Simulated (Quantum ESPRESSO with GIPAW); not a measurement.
# Solid-state NMR of CaTiO3 by GIPAW

Wanted: NMR shieldings for each site of CaTiO3.

Main program and level: Quantum ESPRESSO with GIPAW 8.0dev (patched build); DFT, PBEsol, plane-wave PAW (pslibrary 1.0.0 recipes), scalar-relativistic, GIPAW; a patched development version of the program.

## (1) The structure

Symmetry: R-3, No. 148, trigonal system. The conventional cell has a = 5.341 Å, b = 5.341 Å, c = 15.174 Å, α = 90.00°, β = 90.00°, γ = 120.00°. Nearest to Ti lie 6 O at 1.89 to 2.13 Å. Ca has 6 O at 2.31 to 2.45 Å nearest. O has 2 Ti at 1.89 to 2.13 Å and 2 Ca at 2.31 to 2.45 Å nearest. Farther neighbours and most contacts between anions are not listed.

The cell is a computed entry of the Materials Project; it need not be the form that is stable at ambient conditions.

This structure had its atoms relaxed beforehand (DFT, PBEsol, plane-wave PAW (pslibrary 1.0.0 recipes), Quantum ESPRESSO with GIPAW), starting from the database entry, since shieldings follow bond lengths closely.

## (2) The SCF step

The shielding is a linear response of the occupied states, which this run provides. It is converged far beyond what an energy needs, since the response uses the wavefunctions themselves. No empty states are asked for: the response is solved without them. The mesh has a spacing of 0.36 Å⁻¹ at most. The PAW files were made with ld1.x from the pslibrary 1.0.0 recipes, with GIPAW reconstruction switched on.

Input file scf.in:

```
&control
  calculation = 'scf'
  prefix = 'x'
  outdir = './tmp/'
  pseudo_dir = './'
/
&system
  ibrav = 0
  nat = 10
  ntyp = 3
  ecutwfc = 60
  ecutrho = 580
  nbnd = 40
/
&electrons
  conv_thr = 1.0d-10
  mixing_beta = 0.7
  electron_maxstep = 100
/
ATOMIC_SPECIES
  Ti 47.867 Ti.pbesol-spn-kjpaw_psl.1.0.0-gipaw.UPF
  Ca 40.078 Ca.pbesol-spn-kjpaw_psl.1.0.0-gipaw.UPF
  O 15.999 O.pbesol-n-kjpaw_psl.1.0.0-gipaw.UPF
CELL_PARAMETERS angstrom
  2.67050804 1.54181854 5.05789406
  -2.67050804 1.54181854 5.05789406
  0.00000000 -3.08363708 5.05789406
ATOMIC_POSITIONS crystal
  Ti 0.85110930 0.85110930 0.85110930
  Ti 0.14889070 0.14889070 0.14889070
  Ca 0.63716643 0.63716643 0.63716643
  Ca 0.36283357 0.36283357 0.36283357
  O 0.56502945 0.18527501 0.97297392
  O 0.18527501 0.97297392 0.56502945
  O 0.02702608 0.43497055 0.81472499
  O 0.97297392 0.56502945 0.18527501
  O 0.81472499 0.02702608 0.43497055
  O 0.43497055 0.81472499 0.02702608
K_POINTS automatic
  4 4 4 0 0 0
```

The run is started by

```console
mpirun -np 4 pw.x -nk 4 -in scf.in > scf.out
```

What it wrote:

```text
using ibrav=0 with symmetry is DISCOURAGED, use correct ibrav instead

     bravais-lattice index     =            0
     lattice parameter (alat)  =      11.1943  a.u.
     unit-cell volume          =     843.2274 (a.u.)^3
     number of atoms/cell      =           10
     number of atomic types    =            3
     number of electrons       =        80.00
     number of Kohn-Sham states=           40
     kinetic-energy cutoff     =      60.0000  Ry
     charge density cutoff     =     580.0000  Ry
     scf convergence threshold =      1.0E-10
     mixing beta               =       0.7000
     number of iterations used =            8  plain     mixing
     Exchange-correlation= SLA-PW-PSX-PSC
                           (   1   4  10   8   0   0   0)
[...]
Ti               12.00    47.86700     Ti( 1.00)
     Ca               10.00    40.07800     Ca( 1.00)
     O                 6.00    15.99900     O ( 1.00)

      6 Sym. Ops., with inversion, found
[...]
number of k points=    14
[...]
Dense  grid:   199015 G-vectors     FFT dimensions: (  90,  90,  90)

     Smooth grid:    52943 G-vectors     FFT dimensions: (  60,  60,  60)

     Check: negative core charge=   -0.000002

     Initial potential from superposition of free atoms

     starting charge      79.9880, renormalised to      80.0000
     Starting wfcs are   60 randomized atomic wfcs

     Self-consistent Calculation

     iteration #  1     ecut=    60.00 Ry     beta= 0.70
     Davidson diagonalization with overlap
     ethr =  1.00E-02,  avg # of iterations =  1.0

     total energy              =    -872.64650061 Ry
     estimated scf accuracy    <       4.41287433 Ry

     iteration #  2     ecut=    60.00 Ry     beta= 0.70
     Davidson diagonalization with overlap
     c_bands: 3 eigenvalues not converged on the other pools
     ethr =  5.52E-03,  avg # of iterations = 17.4

     total energy              =    -869.72063578 Ry
     estimated scf accuracy    <      39.93353673 Ry

     iteration #  3     ecut=    60.00 Ry     beta= 0.70
     Davidson diagonalization with overlap
     ethr =  5.52E-03,  avg # of iterations = 12.4

     total energy              =    -875.18455197 Ry
     estimated scf accuracy    <       1.25584603 Ry

[...]
c_bands:  5 eigenvalues not converged
[...]
total energy              =    -875.54548095 Ry
[...]
iteration # 51     ecut=    60.00 Ry     beta= 0.70
     Davidson diagonalization with overlap
     ethr =  1.33E-12,  avg # of iterations =  9.1

     total energy              =    -875.54548095 Ry
     estimated scf accuracy    <          4.2E-10 Ry

     iteration # 52     ecut=    60.00 Ry     beta= 0.70
     Davidson diagonalization with overlap
     ethr =  5.25E-13,  avg # of iterations =  3.3

     End of self-consistent calculation
     [one-electron energies left out]

!    total energy              =    -875.54548095 Ry
     total all-electron energy =     -7031.246481 Ry
     estimated scf accuracy    <          8.4E-11 Ry

     The total energy is the sum of the following terms:
     one-electron contribution =    -208.18197638 Ry
     hartree contribution      =     144.98955900 Ry
     xc contribution           =    -105.08953276 Ry
     ewald contribution        =    -408.28520474 Ry
     one-center paw contrib.   =    -298.97832606 Ry

     convergence has been achieved in  52 iterations
[...]
JOB DONE.
```

Wall time 4.9 min (4 MPI ranks of Arm Neoverse V1, shared host); peak memory 1.4 GiB; 19 min of CPU time.

It converged in 52 cycles to an estimated accuracy of 8e-11 Ry, on 14 irreducible k-points.

## (3) Shieldings

The job finds the current that a weak uniform field induces (applied as a long wave, q_gipaw) and the field that this current makes at each nucleus. On atoms with p or d valence electrons much of the paramagnetic part arises close to the nucleus, where the PAW partial waves rebuild the true states. pawproj makes the reconstruction use the PAW data sets' own projectors.

Input file nmr.in:

```
&inputgipaw
  job = 'nmr'
  prefix = 'x'
  tmp_dir = './tmp/'
  restart_mode = 'from_scratch'
  verbosity = 'low'
  q_gipaw = 0.01
  spline_ps = .true.
  conv_threshold = 1.0d-11
  use_nmr_macroscopic_shape = .false.
  pawproj(1) = .true.
  pawproj(2) = .true.
  pawproj(3) = .true.
/
```

The run is started by

```console
mpirun -np 4 gipaw.x -in nmr.in > nmr.out
```

What it wrote:

```text
[banner, memory and clock lines left out]
[a note of our patched build left out]

     Parallelizing q-star over 1 images

     IMPORTANT: XC functional enforced from input :
     Exchange-correlation= PBESOL
                           (   1   4  10   8   0   0   0)
     Any further DFT definition will be discarded
     Please, verify this is what you really want

     Check: negative core charge=   -0.000002
[...]
projs nearly linearly dependent: l=0  n1,n2= 1, 2  s=  0.99168239
[...]
WARNING: some symmetry operations do not permute x, y and z, so the susceptibility and the shape term are
     wrong: all shieldings move alike (in wurtzite BN nosym gave 13 and 6 ppm more at 3 and 6 points an axis).
     Run pw.x with nosym, and raise the mesh until the susceptibility stays

     alpha_pv=    111.0045 eV

     spline_ps is .false., expect some extrapolation errors

     q-space interpolation up to    72.00 Rydberg

     GIPAW job: nmr
     NMR macroscopic correction: no
[...]
Computing the magnetic susceptibility     isolve=0    ethr=  0.1000E-10
     Starting from scratch
     k-point #    1 of    14      pool #  1    cpu time:       2.3
[...]
End of magnetic susceptibility calculation

     f-sum rule (1st term):
           -76.5155         -0.0005          0.0000
             0.0005        -76.5155         -0.0000
            -0.0000         -0.0000        -76.6053

     f-sum rule (2nd term):
            -3.2762          0.0004         -0.0000
            -0.0004         -3.2762          0.0000
            -0.0000         -0.0000         -3.1866

     f-sum rule (should be   -79.7862):
           -79.7916         -0.0001          0.0000
             0.0001        -79.7916          0.0000
            -0.0000         -0.0000        -79.7919

[... susceptibilities left out ...]
     Contributions to the NMR chemical shifts: -------------------------------

     Macroscopic shape contribution in ppm:                    0.00
             0.0000          0.0000          0.0000
             0.0000          0.0000          0.0000
             0.0000          0.0000          0.0000

     Core contribution in ppm:

     Atom  1  Ti  pos: (  0.000000  0.000000  2.180107)  core sigma:        1408.31
     Atom  2  Ti  pos: ( -0.000000 -0.000000  0.381382)  core sigma:        1408.31
     Atom  3  Ca  pos: (  0.000000 -0.000000  1.632095)  core sigma:        1264.01
     Atom  4  Ca  pos: ( -0.000000 -0.000000  0.929394)  core sigma:        1264.01
     Atom  5  O   pos: (  0.171198 -0.311198  1.471386)  core sigma:         270.50
     Atom  6  O   pos: ( -0.355104  0.007337  1.471386)  core sigma:         270.50
     Atom  7  O   pos: ( -0.183906 -0.303860  1.090103)  core sigma:         270.50
     Atom  8  O   pos: (  0.183906  0.303860  1.471386)  core sigma:         270.50
     Atom  9  O   pos: (  0.355104 -0.007337  1.090103)  core sigma:         270.50
     Atom 10  O   pos: ( -0.171198  0.311198  1.090103)  core sigma:         270.50

     Bare contribution in ppm:

     Atom  1  Ti  pos: (  0.000000  0.000000  2.180107)  bare sigma:        -242.94
[...]
Atom  2  Ti  pos: ( -0.000000 -0.000000  0.381382)  bare sigma:        -242.94
[...]
Atom  3  Ca  pos: (  0.000000 -0.000000  1.632095)  bare sigma:          94.32
[...]
Atom  4  Ca  pos: ( -0.000000 -0.000000  0.929394)  bare sigma:          94.32
[...]
Atom  5  O   pos: (  0.171198 -0.311198  1.471386)  bare sigma:         -82.84
[...]
Atom  6  O   pos: ( -0.355104  0.007337  1.471386)  bare sigma:         -82.84
[...]
Atom  7  O   pos: ( -0.183906 -0.303860  1.090103)  bare sigma:         -82.84
[...]
Atom  8  O   pos: (  0.183906  0.303860  1.471386)  bare sigma:         -82.84
[...]
Atom  9  O   pos: (  0.355104 -0.007337  1.090103)  bare sigma:         -82.84
[...]
Atom 10  O   pos: ( -0.171198  0.311198  1.090103)  bare sigma:         -82.84
[...]
Diamagnetic contribution in ppm:

     Atom  1  Ti  pos: (  0.000000  0.000000  2.180107)  dia sigma:          13.95
[...]
Atom  2  Ti  pos: ( -0.000000 -0.000000  0.381382)  dia sigma:          13.95
[...]
Atom  3  Ca  pos: (  0.000000 -0.000000  1.632095)  dia sigma:          -3.43
[...]
Atom  4  Ca  pos: ( -0.000000 -0.000000  0.929394)  dia sigma:          -3.43
[...]
Atom  5  O   pos: (  0.171198 -0.311198  1.471386)  dia sigma:          17.38
[...]
Atom  6  O   pos: ( -0.355104  0.007337  1.471386)  dia sigma:          17.38
[...]
Atom  7  O   pos: ( -0.183906 -0.303860  1.090103)  dia sigma:          17.38
[...]
Atom  8  O   pos: (  0.183906  0.303860  1.471386)  dia sigma:          17.38
[...]
Atom  9  O   pos: (  0.355104 -0.007337  1.090103)  dia sigma:          17.38
[...]
Atom 10  O   pos: ( -0.171198  0.311198  1.090103)  dia sigma:          17.38
[...]
Paramagnetic contribution in ppm:

     Atom  1  Ti  pos: (  0.000000  0.000000  2.180107)  para sigma:        -661.84
[...]
Atom  2  Ti  pos: ( -0.000000 -0.000000  0.381382)  para sigma:        -661.84
[...]
Atom  3  Ca  pos: (  0.000000 -0.000000  1.632095)  para sigma:        -572.50
[...]
Atom  4  Ca  pos: ( -0.000000 -0.000000  0.929394)  para sigma:        -572.50
[...]
Atom  5  O   pos: (  0.171198 -0.311198  1.471386)  para sigma:        -224.23
[...]
Atom  6  O   pos: ( -0.355104  0.007337  1.471386)  para sigma:        -224.23
[...]
Atom  7  O   pos: ( -0.183906 -0.303860  1.090103)  para sigma:        -224.23
[...]
Atom  8  O   pos: (  0.183906  0.303860  1.471386)  para sigma:        -224.23
[...]
Atom  9  O   pos: (  0.355104 -0.007337  1.090103)  para sigma:        -224.23
[...]
Atom 10  O   pos: ( -0.171198  0.311198  1.090103)  para sigma:        -224.23
[...]
Paramagnetic US occ-occ contribution in ppm:

     Atom  1  Ti  pos: (  0.000000  0.000000  2.180107)  para_oo sigma:          -6.37
[...]
Atom  2  Ti  pos: ( -0.000000 -0.000000  0.381382)  para_oo sigma:          -6.37
[...]
Atom  3  Ca  pos: (  0.000000 -0.000000  1.632095)  para_oo sigma:          -2.26
[...]
Atom  4  Ca  pos: ( -0.000000 -0.000000  0.929394)  para_oo sigma:          -2.26
[...]
Atom  5  O   pos: (  0.171198 -0.311198  1.471386)  para_oo sigma:           2.08
[...]
Atom  6  O   pos: ( -0.355104  0.007337  1.471386)  para_oo sigma:           2.08
[...]
Atom  7  O   pos: ( -0.183906 -0.303860  1.090103)  para_oo sigma:           2.08
[...]
Atom  8  O   pos: (  0.183906  0.303860  1.471386)  para_oo sigma:           2.08
[...]
Atom  9  O   pos: (  0.355104 -0.007337  1.090103)  para_oo sigma:           2.08
[...]
Atom 10  O   pos: ( -0.171198  0.311198  1.090103)  para_oo sigma:           2.08
[...]
Paramagnetic US L_R Q_R contribution in ppm:

     Atom  1  Ti  pos: (  0.000000  0.000000  2.180107)  para_lq sigma:        -799.81
[...]
Atom  2  Ti  pos: ( -0.000000 -0.000000  0.381382)  para_lq sigma:        -799.81
[...]
Atom  3  Ca  pos: (  0.000000 -0.000000  1.632095)  para_lq sigma:         268.11
[...]
Atom  4  Ca  pos: ( -0.000000 -0.000000  0.929394)  para_lq sigma:         268.11
[...]
Atom  5  O   pos: (  0.171198 -0.311198  1.471386)  para_lq sigma:        -250.36
[...]
Atom  6  O   pos: ( -0.355104  0.007337  1.471386)  para_lq sigma:        -250.36
[...]
Atom  7  O   pos: ( -0.183906 -0.303860  1.090103)  para_lq sigma:        -250.36
[...]
Atom  8  O   pos: (  0.183906  0.303860  1.471386)  para_lq sigma:        -250.36
[...]
Atom  9  O   pos: (  0.355104 -0.007337  1.090103)  para_lq sigma:        -250.36
[...]
Atom 10  O   pos: ( -0.171198  0.311198  1.090103)  para_lq sigma:        -250.36
[...]
Total NMR chemical shifts in ppm: ---------------------------------------
     (adopting the Simpson convention for anisotropy and asymmetry)-----------

     Atom  1  Ti  pos: (  0.000000  0.000000  2.180107)  Total sigma:        -288.70
          -217.2839          7.1940         -0.0000
            -7.1940       -217.2839         -0.0000
            -0.0000         -0.0000       -431.5239

     Ti      1    anisotropy:   -214.24    eta:    0.0000
[...]
Atom  2  Ti  pos: ( -0.000000 -0.000000  0.381382)  Total sigma:        -288.70
[... its tensor is left out ...]
     Atom  3  Ca  pos: (  0.000000 -0.000000  1.632095)  Total sigma:        1048.26
          1050.0626          1.0393          0.0000
            -1.0393       1050.0626         -0.0000
             0.0000         -0.0000       1044.6455

     Ca      3    anisotropy:     -5.42    eta:    0.0000
[...]
Atom  4  Ca  pos: ( -0.000000 -0.000000  0.929394)  Total sigma:        1048.26
[... its tensor is left out ...]
     Atom  5  O   pos: (  0.171198 -0.311198  1.471386)  Total sigma:        -267.46
          -130.0789         -6.3144       -126.9523
           -25.8142       -337.6288        -81.7206
          -128.0290       -106.5220       -334.6828

     O       5    anisotropy:    302.01    eta:    0.9489
[...]
Atom  6  O   pos: ( -0.355104  0.007337  1.471386)  Total sigma:        -267.46
[... its tensor is left out ...]
     Atom  7  O   pos: ( -0.183906 -0.303860  1.090103)  Total sigma:        -267.46
[... its tensor is left out ...]
     Atom  8  O   pos: (  0.183906  0.303860  1.471386)  Total sigma:        -267.46
[... its tensor is left out ...]
     Atom  9  O   pos: (  0.355104 -0.007337  1.090103)  Total sigma:        -267.46
[... its tensor is left out ...]
     Atom 10  O   pos: ( -0.171198  0.311198  1.090103)  Total sigma:        -267.46
[... its tensor is left out ...]
```

The job ended after 25 min (4 MPI ranks; peak memory 0.9 GiB).

The f-sum rule is met to 0.0057 of 79.8 (0.007 %). Converged shieldings require that this miss be small, but a small miss does not prove them. gipaw.x warns that with these symmetry operations the susceptibility and the shape term are unreliable; the other terms are not touched.

From the symmetric part of each tensor, with principal values σ11 ≤ σ22 ≤ σ33: σ_iso is their mean, the span is σ33 − σ11 and the skew 3(σ_iso − σ22)/span. (gipaw.x prints an anisotropy in another convention.)

```csv
site,atom no.,atoms in cell,σ_iso (ppm),span (ppm),skew
Ti,1,2,-289,214,-1.00
Ca,3,2,1048,5,-1.00
O,5,6,-267.5,397.5,0.04
```

The macroscopic shape term is switched off. For a spherical sample the valence susceptibility of this run would add about 4 ppm to every site, a rough estimate, since the susceptibility converges slowly and lacks part of the PAW terms, above all in hexagonal and trigonal cells. Differences within the crystal don't depend on it, but shieldings of different compounds can't be compared to better than a few ppm without it.

An axis of order three or more runs through Ti and Ca, so two principal values coincide and the skew is ±1. In this run the largest span is that of O (site symmetry 1), with principal values -463.7, -272.6 and -66.1 ppm.

How the isotropic values are made up (ppm). The core part is that of the free atom's core; bare is the current of the smooth valence states; the last two are what the PAW spheres add to the diamagnetic and the paramagnetic current:

| site | core | bare | reconstruction, dia | reconstruction, para |
| --- | --- | --- | --- | --- |
| Ti | 1408.3 | -242.9 | 14.0 | -1468.0 |
| Ca | 1264.0 | 94.3 | -3.4 | -306.6 |
| O | 270.5 | -82.8 | 17.4 | -472.5 |

17O, 43Ca and 47Ti also have a quadrupolar coupling here. It is not given: on PAW files the efg job of this gipaw.x leaves out the augmentation charge of neighbouring atoms and can miss by tens of per cent.

## (4) Sites, surroundings and shifts

Covalently bonded atoms count as neighbours within 1.18 times the sum of their radii. Otherwise a cation's neighbours lie within 1.2 times its shortest bond (1.3 for large cations, each anion's radius taken off where they differ), and an anion's are the cations that count it.

```csv
site,atom no.,atoms in cell,surroundings,bonds (Å),σ_iso (ppm)
Ti,1,2,TiO6,1.89 to 2.13,-289
Ca,3,2,CaO6,2.31 to 2.45,1048
O,5,6,bound to Ti2Ca2,1.89 to 2.45,-267.5
```

## (5) Results

| Item | Value |
| --- | --- |
| 17O shielding without shape term | -267.5 ppm |
| 43Ca shielding without shape term | 1048 ppm |
| 47Ti shielding without shape term | -289 ppm |

In words: 17O has one site (bound to Ti2Ca2), with isotropic shielding -267.5 ppm (shape term left out). A shift needs a reference, δ = σ_ref − σ, fixed on measured compounds; for 17O of this kind at this level too few were at hand, or they scattered too widely about a line, so none is given. No sound run at another cutoff or mesh is at hand, so convergence rests on the f-sum rule and on experience with these files. Semilocal functionals place the empty 3d states of Ca too low, which is known to deshield neighbouring O too much. This build of gipaw.x prints that it is not audited and that its numbers are no references by themselves. It also reports spline_ps as false although the input sets it; why was not traced. pw.x warned of eigenvalues not converged in some cycles of 3 ground-state runs, which then met the threshold.

[Banner, clock, file and message-heading lines were taken out of the pw.x and gipaw.x logs.]

[Logs are printed without paths, hosts, clocks, repeated set-up lines and the standing remarks that a program may print on its own settings, such as how far it seeks lower states.]

[Hosts, paths, dates, database ids (printed as entryN), source tags and the programs' standing remarks are cut or masked in the printed files.]

[Where no reference line passes its bar on scatter, no shift is given, so a measured shift of this compound may stand uncompared.]
